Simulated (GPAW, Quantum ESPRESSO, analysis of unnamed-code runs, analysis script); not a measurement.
Computed results, one entry a study.

**MgH2 (P4_2/mnm):V_Mg, transition levels from a 72-atom cell (Quantum ESPRESSO)**

The cell holds 71 atoms: 23 Mg and 48 H. Its edges and angles: a = 8.950 Å, b = 8.950 Å, c = 9.023 Å, α = 90.0°, β = 90.0°, γ = 90.0°. It derives from MgH2 (space group P4_2/mnm). Nearest the centre at fractional (0.500, 0.500, 0.667): H70 at 1.83 Å, H15 at 1.83 Å, H28 at 2.05 Å, H48 at 2.05 Å, H54 at 2.06 Å, H34 at 2.06 Å, Mg62 at 2.92 Å, Mg56 at 2.93 Å. The cell carries charge −1.

```
method                                                                                                      : Quantum ESPRESSO plane-wave DFT, PBEsol, GBRV 1.5 PBEsol potentials; relaxation of all atoms of a defect supercell at fixed charge in a uniform background (and 1 further level or step)
program                                                                                                     : Quantum ESPRESSO 7.5 and analysis script
settings of one run                                                                                         : k points one point (1/4, 1/4, 1/4), cutoff 544.228 eV, 144 bands, potential files Mg: mg_pbesol_v1.4.uspp.F.UPF, H: h_pbesol_v1.4.uspp.F.UPF, valence Mg: 10.0, H: 1.0 e, potential kinds Mg: us, H: us, pp set GBRV 1.5 PBEsol, ecut scale 0.9, cell from relaxed with Quantum ESPRESSO at this level in an earlier run
cost                                                                                                        : 6 runs, 1.8 h in all on 4 MPI ranks of Arm Neoverse V1, shared host (the runs of this entry)
notes                                                                                                       : The cell carries charge −1 in a uniform background. The program’s warnings: the system is metallic, specify occupations. Runs at charge 0 and +1 gave no result, so steps to that charge are missing. Limits: one k-point off the zone centre stands for the whole zone; periodic copies of the defect are only 9.0 Å apart; PBEsol makes the gap too small and tends to spread out bound carriers.
gap of the host                                                                                             : 3.52 eV
formation energy at charge minus 1, Fermi level at the valence top, the exchanged atoms from their elements : 6.85 eV
formation energy at charge minus 2, Fermi level at the valence top, the exchanged atoms from their elements : 7.68 eV
```

With Quantum ESPRESSO, V_Mg has (−1/−2) at 0.83 eV from the valence top, in doubt (see the remarks), in a gap of 3.52 eV (charges −2 to −1 were run). The largest correction, 1.215 eV at charge −2, is 0.838 eV from the point charge and 0.376 eV from the shift.

[Logs are printed without paths, hosts, clocks, repeated set-up lines and the standing remarks that a program may print on its own settings, such as how far it seeks lower states.]

[Hosts, paths, dates, database ids (printed as entryN), source tags and the programs' standing remarks are cut or masked in the printed files.]
